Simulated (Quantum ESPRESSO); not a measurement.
## SrHfO3: band edges, effective masses and transport

How do electrons and holes move in SrHfO3? Find the band edges, their curvature and the transport coefficients against doping.

Calculated with Quantum ESPRESSO 7.5; DFT PBEsol, scalar-relativistic, plane waves, GBRV ultrasoft pseudopotentials.

**1. Starting point**

The structure is tetragonal, space group P4mm (No. 99). Conventional cell: a = 4.138 Å, b = 4.138 Å, c = 4.147 Å, α = 90.00°, β = 90.00°, γ = 90.00°. Nearest to Sr lie 12 O at 2.82 to 3.05 Å. Hf has 6 O at 2.04 to 2.10 Å nearest. Nearest to O lie 2 Hf at 2.07 Å and 4 Sr at 2.82 to 3.05 Å. Nearest to O lie 2 Hf at 2.04 to 2.10 Å and 4 Sr at 2.93 Å. Farther neighbours and most contacts between anions are not listed.

**2. A first look on a coarse mesh**

A cheap first run: it tells metal from semiconductor and sets the mesh and the occupations of what follows.

Input file probe.in:

```
 &control
    calculation='scf',
    prefix='x',
    outdir='./tmp',
    pseudo_dir='./pseudo',
    tprnfor=.true.,
    tstress=.true.,
    verbosity='high',
 /
 &system
    ibrav=0,
    nat=5,
    ntyp=3,
    ecutwfc=45.0,
    ecutrho=270.0,
    occupations='smearing',
    smearing='gaussian',
    degauss=0.01,
 /
 &electrons
    conv_thr=1.0d-07,
    mixing_beta=0.7,
    electron_maxstep=100,
 /
ATOMIC_SPECIES
 Sr     87.6200  Sr.upf
 Hf    178.4900  Hf.upf
 O      15.9990  O.upf
CELL_PARAMETERS angstrom
     4.138109000    0.000000000    0.000000000
     0.000000000    4.138109000    0.000000000
     0.000000000    0.000000000    4.146736000
ATOMIC_POSITIONS crystal
 Sr     0.500000000   0.500000000   0.514816000
 Hf     0.000000000   0.000000000   0.992819000
 O      0.500000000   0.000000000   0.975217000
 O      0.000000000   0.500000000   0.975217000
 O      0.000000000   0.000000000   0.485932000
K_POINTS automatic
 4 4 4 0 0 0
```

Run with:

```sh
OMP_NUM_THREADS=1 mpirun -n 4 pw.x -nk 4 -in probe.in > probe.out
```

Output:

```text
Program PWSCF v.7.5

     This program is part of the open-source Quantum ESPRESSO suite
     for quantum simulation of materials; please cite
         "P. Giannozzi et al., J. Phys.:Condens. Matter 21 395502 (2009);
         "P. Giannozzi et al., J. Phys.:Condens. Matter 29 465901 (2017);
         "P. Giannozzi et al., J. Chem. Phys. 152 154105 (2020);
     in publications or presentations arising from this work. More details at

     Message from routine setup:
     using ibrav=0 with symmetry is DISCOURAGED, use correct ibrav instead

     G-vector sticks info
     --------------------
     sticks:   dense  smooth     PW     G-vecs:    dense   smooth      PW
     Sum        1313     877    261                35889    19549    3263

     Using Slab Decomposition

     bravais-lattice index     =            0
     lattice parameter (alat)  =       7.8199  a.u.
     unit-cell volume          =     479.1890 (a.u.)^3
     number of atoms/cell      =            5
     number of atomic types    =            3
     number of electrons       =        40.00
     number of Kohn-Sham states=           24
     kinetic-energy cutoff     =      45.0000  Ry
     charge density cutoff     =     270.0000  Ry
     scf convergence threshold =      1.0E-07
     mixing beta               =       0.7000
     number of iterations used =            8  plain     mixing
     Exchange-correlation= SLA  PW   PSX  PSC
                           (   1   4  10   8   0   0   0)

     celldm(1)=   7.819893  celldm(2)=   0.000000  celldm(3)=   0.000000
     celldm(4)=   0.000000  celldm(5)=   0.000000  celldm(6)=   0.000000

     crystal axes: (cart. coord. in units of alat)
               a(1) = (   1.000000   0.000000   0.000000 )
               a(2) = (   0.000000   1.000000   0.000000 )
               a(3) = (   0.000000   0.000000   1.002085 )

     reciprocal axes: (cart. coord. in units 2 pi/alat)
               b(1) = (  1.000000  0.000000  0.000000 )
               b(2) = (  0.000000  1.000000  0.000000 )
               b(3) = (  0.000000  0.000000  0.997920 )

     PseudoPot. # 1 for Sr read from file:
     ./pseudo/Sr.upf
     Pseudo is Ultrasoft + core correction, Zval = 10.0
     Using radial grid of  883 points,  6 beta functions with:
                l(1) =   0
                l(2) =   0
                l(3) =   1
                l(4) =   1
                l(5) =   2
                l(6) =   2
     Q(r) pseudized with  6 coefficients,  rinner =    1.400   1.400   1.400
                                                       1.400   1.400

     PseudoPot. # 2 for Hf read from file:
     ./pseudo/Hf.upf
     Pseudo is Ultrasoft + core correction, Zval = 12.0
     Using radial grid of  921 points,  8 beta functions with:
                l(1) =   0
                l(2) =   0
                l(3) =   0
                l(4) =   1
                l(5) =   1
                l(6) =   2
                l(7) =   2
                l(8) =   3
     Q(r) pseudized with  6 coefficients,  rinner =    1.200   1.200   1.200
                                                       1.200   1.200   1.200
                                                       1.200

     PseudoPot. # 3 for O  read from file:
     ./pseudo/O.upf
     Pseudo is Ultrasoft + core correction, Zval =  6.0
     Using radial grid of  737 points,  5 beta functions with:
                l(1) =   0
                l(2) =   0
                l(3) =   1
                l(4) =   1
                l(5) =   2
     Q(r) pseudized with  8 coefficients,  rinner =    0.900   0.900   0.900
                                                       0.900   0.900

     atomic species   valence    mass     pseudopotential
     Sr               10.00    87.62000     Sr( 1.00)
     Hf               12.00   178.49000     Hf( 1.00)
     O                 6.00    15.99900     O ( 1.00)

      8 Sym. Ops. (no inversion) found

                                    s                        frac. trans.

      isym =  1     identity

 cryst.   s( 1) = (     1          0          0      )
                  (     0          1          0      )
                  (     0          0          1      )

 cart.    s( 1) = (  1.0000000  0.0000000  0.0000000 )
                  (  0.0000000  1.0000000  0.0000000 )
                  (  0.0000000  0.0000000  1.0000000 )

      isym =  2     180 deg rotation - cart. axis [0,0,1]

 cryst.   s( 2) = (    -1          0          0      )
                  (     0         -1          0      )
                  (     0          0          1      )

 cart.    s( 2) = ( -1.0000000  0.0000000  0.0000000 )
                  (  0.0000000 -1.0000000  0.0000000 )
                  (  0.0000000  0.0000000  1.0000000 )

      isym =  3      90 deg rotation - cart. axis [0,0,-1]

 cryst.   s( 3) = (     0         -1          0      )
                  (     1          0          0      )
                  (     0          0          1      )

 cart.    s( 3) = (  0.0000000  1.0000000  0.0000000 )
                  ( -1.0000000  0.0000000  0.0000000 )
                  (  0.0000000  0.0000000  1.0000000 )

      isym =  4      90 deg rotation - cart. axis [0,0,1]

 cryst.   s( 4) = (     0          1          0      )
                  (    -1          0          0      )
                  (     0          0          1      )

 cart.    s( 4) = (  0.0000000 -1.0000000  0.0000000 )
                  (  1.0000000  0.0000000  0.0000000 )
                  (  0.0000000  0.0000000  1.0000000 )

      isym =  5     inv. 180 deg rotation - cart. axis [0,1,0]

 cryst.   s( 5) = (     1          0          0      )
[...]
cart.    s( 5) = (  1.0000000  0.0000000  0.0000000 )
[...]
isym =  6     inv. 180 deg rotation - cart. axis [1,0,0]

 cryst.   s( 6) = (    -1          0          0      )
[...]
cart.    s( 6) = ( -1.0000000  0.0000000  0.0000000 )
[...]
isym =  7     inv. 180 deg rotation - cart. axis [1,1,0]

 cryst.   s( 7) = (     0         -1          0      )
                  (    -1          0          0      )
                  (     0          0          1      )

 cart.    s( 7) = (  0.0000000 -1.0000000  0.0000000 )
                  ( -1.0000000  0.0000000  0.0000000 )
                  (  0.0000000  0.0000000  1.0000000 )

      isym =  8     inv. 180 deg rotation - cart. axis [1,-1,0]

 cryst.   s( 8) = (     0          1          0      )
                  (     1          0          0      )
                  (     0          0          1      )

[...]
k = 0.0000 0.2500-0.4990 (  2446 PWs)   bands (ev):

[...]
occupation numbers
[...]
k = 0.0000-0.5000 0.0000 (  2416 PWs)   bands (ev):

[...]
occupation numbers
[...]
k = 0.0000-0.5000 0.2495 (  2454 PWs)   bands (ev):

[...]
occupation numbers
[...]
k = 0.0000-0.5000-0.4990 (  2464 PWs)   bands (ev):

[...]
occupation numbers
[...]
k = 0.2500 0.2500 0.0000 (  2452 PWs)   bands (ev):

[...]
occupation numbers
[...]
k = 0.2500 0.2500 0.2495 (  2455 PWs)   bands (ev):

[...]
occupation numbers
[...]
k = 0.2500 0.2500-0.4990 (  2434 PWs)   bands (ev):

[...]
occupation numbers
[...]
k = 0.2500-0.5000 0.0000 (  2452 PWs)   bands (ev):

[...]
occupation numbers
[...]
k = 0.2500-0.5000 0.2495 (  2430 PWs)   bands (ev):

[...]
occupation numbers
[...]
k = 0.2500-0.5000-0.4990 (  2424 PWs)   bands (ev):

[...]
occupation numbers
[...]
k =-0.5000-0.5000 0.0000 (  2464 PWs)   bands (ev):

[...]
occupation numbers
[...]
k =-0.5000-0.5000 0.2495 (  2424 PWs)   bands (ev):

[...]
occupation numbers
[...]
1.0000   1.0000   1.0000   1.0000   1.0000   1.0000   1.0000   1.0000
     1.0000   1.0000   1.0000   1.0000   0.0000   0.0000   0.0000   0.0000

          k =-0.5000-0.5000-0.4990 (  2440 PWs)   bands (ev):

   -50.7382 -24.1843 -19.7002 -19.7002 -19.6932  -6.5321  -6.5321  -6.3460
    -6.2851  -6.1176  -6.1176   4.4954   5.1331   5.1625   5.5215   5.5468
     5.5468   8.9548   8.9802   8.9802  15.1193  15.1193  15.1351  16.7806

     occupation numbers
     1.0000   1.0000   1.0000   1.0000   1.0000   1.0000   1.0000   1.0000
     1.0000   1.0000   1.0000   1.0000   1.0000   1.0000   1.0000   1.0000
     1.0000   1.0000   1.0000   1.0000   0.0000   0.0000   0.0000   0.0000

     the Fermi energy is    11.5561 ev

!    total energy              =    -326.09112182 Ry
     estimated scf accuracy    <       0.00000003 Ry
     smearing contrib. (-TS)   =      -0.00000000 Ry
     internal energy E=F+TS    =    -326.09112182 Ry

     The total energy is F=E-TS. E is the sum of the following terms:
     one-electron contribution =     -63.63313924 Ry
     hartree contribution      =      53.05863311 Ry
     xc contribution           =    -115.28978771 Ry
     ewald contribution        =    -200.22682799 Ry

     convergence has been achieved in  10 iterations

     negative rho (up, down):  1.814E-01 0.000E+00

     Forces acting on atoms (cartesian axes, Ry/au):

     atom    1 type  1   force =     0.00000000    0.00000000    0.00211724
     atom    2 type  2   force =     0.00000000    0.00000000    0.00066881
     atom    3 type  3   force =     0.00000000    0.00000000   -0.00127619
     atom    4 type  3   force =     0.00000000    0.00000000   -0.00127619
     atom    5 type  3   force =     0.00000000    0.00000000   -0.00023367
     The non-local contrib.  to forces
     atom    1 type  1   force =     0.00000000    0.00000000   -0.01342643
     atom    2 type  2   force =     0.00000000    0.00000000    0.00095155
     atom    3 type  3   force =     0.00000000    0.00000000    0.00031736
     atom    4 type  3   force =     0.00000000    0.00000000    0.00031736
     atom    5 type  3   force =     0.00000000    0.00000000   -0.04350371
     The ionic contribution  to forces
     atom    1 type  1   force =     0.00000000    0.00000000   -1.42790889
     atom    2 type  2   force =    -0.00000000   -0.00000000    0.70990415
     atom    3 type  3   force =     0.00000000   -0.00000000    0.31684989
     atom    4 type  3   force =    -0.00000000    0.00000000    0.31684989
     atom    5 type  3   force =    -0.00000000   -0.00000000    0.08430494
     The local contribution  to forces
     atom    1 type  1   force =     0.00000000    0.00000000    1.44331992
[...]
The core correction contribution to forces
[...]
The Hubbard contrib.    to forces
[...]
atom    3 type  3   force =     0.00000000    0.00000000    0.00000000
     atom    4 type  3   force =     0.00000000    0.00000000    0.00000000
     atom    5 type  3   force =     0.00000000    0.00000000    0.00000000
     The SCF correction term to forces
     atom    1 type  1   force =     0.00000000   -0.00000000   -0.00002581
     atom    2 type  2   force =     0.00000000    0.00000000    0.00001672
     atom    3 type  3   force =    -0.00000000   -0.00000000    0.00001250
     atom    4 type  3   force =    -0.00000000    0.00000000    0.00001250
     atom    5 type  3   force =     0.00000000   -0.00000000   -0.00001327

     Total force =     0.002871     Total SCF correction =     0.000038

     Computing stress (Cartesian axis) and pressure

     negative rho (up, down):  1.814E-01 0.000E+00
          total   stress  (Ry/bohr**3)                   (kbar)     P=      -46.80
  -0.00032025   0.00000000   0.00000000          -47.11        0.00        0.00
   0.00000000  -0.00032025   0.00000000            0.00      -47.11        0.00
   0.00000000   0.00000000  -0.00031382            0.00        0.00      -46.17

     kinetic stress (kbar)  20486.35      0.00      0.00
                                0.00  20486.35      0.00
                                0.00      0.00  20490.12

     local   stress (kbar)   -116.64     -0.00     -0.00
                               -0.00   -116.64     -0.00
                               -0.00     -0.00    295.39

     nonloc. stress (kbar)    273.06      0.00      0.00
                                0.00    273.06      0.00
                                0.00      0.00    273.58

     hartree stress (kbar)   5484.26      0.00      0.00
                                0.00   5484.26      0.00
                                0.00      0.00   5319.81

     exc-cor stress (kbar)  17208.92      0.00     -0.00
                                0.00  17208.92     -0.00
                               -0.00     -0.00  17208.79

     corecor stress (kbar) -22977.61     -0.00      0.00
                               -0.00 -22977.61      0.00
                                0.00      0.00 -22977.60

     ewald   stress (kbar) -20405.45     -0.00     -0.00
                               -0.00 -20405.45     -0.00
                               -0.00     -0.00 -20656.25

     hubbard stress (kbar)      0.00      0.00      0.00
                                0.00      0.00      0.00
[...]
DFT-D   stress (kbar)      0.00      0.00      0.00
[...]
XDM     stress (kbar)      0.00      0.00      0.00
[...]
dft-nl  stress (kbar)      0.00      0.00      0.00
                                0.00      0.00      0.00
                                0.00      0.00      0.00

     TS-vdW  stress (kbar)      0.00      0.00      0.00
                                0.00      0.00      0.00
                                0.00      0.00      0.00

     MDB     stress (kbar)      0.00      0.00      0.00
                                0.00      0.00      0.00
                                0.00      0.00      0.00

     3D-RISM stress (kbar)      0.00      0.00      0.00
                                0.00      0.00      0.00
                                0.00      0.00      0.00

     Writing all to output data dir ./tmp/x.save/ :
     XML data file, charge density, pseudopotentials, collected wavefunctions

   JOB DONE.
```

Elapsed: 11 s, on 4 MPI ranks of Arm Neoverse V1, shared host; peak memory 0.15 GiB; 42 s of CPU time.

A gap read on the k-mesh alone can miss the band edges.

Numbers from this step:

* free energy: -4436.6957 eV
* energy per atom: -887.3391 eV
* volume per atom: 14.20 Å³
* pressure: -4.680 GPa
* gap on the ground-state mesh: 3.684 eV

Force by atom:

```tsv
atom	x (eV/Å)	y (eV/Å)	z (eV/Å)	size
Sr1	0.0000	0.0000	0.0544	0.0544
Hf2	0.0000	0.0000	0.0172	0.0172
O3	0.0000	0.0000	-0.0328	0.0328
O4	0.0000	0.0000	-0.0328	0.0328
O5	0.0000	0.0000	-0.0060	0.0060
```

The cell starts stretched (-4.7 GPa), and the mesh shows a gap of 3.68 eV.

[end of part 1 of 6]

[Launcher and loader lines and one remark on files are left out of these logs.]

[Logs are printed without paths, hosts, clocks, repeated set-up lines and the standing remarks that a program may print on its own settings, such as how far it seeks lower states.]

[Hosts, paths, dates, database ids (printed as entryN), source tags and the programs' standing remarks are cut or masked in the printed files.]
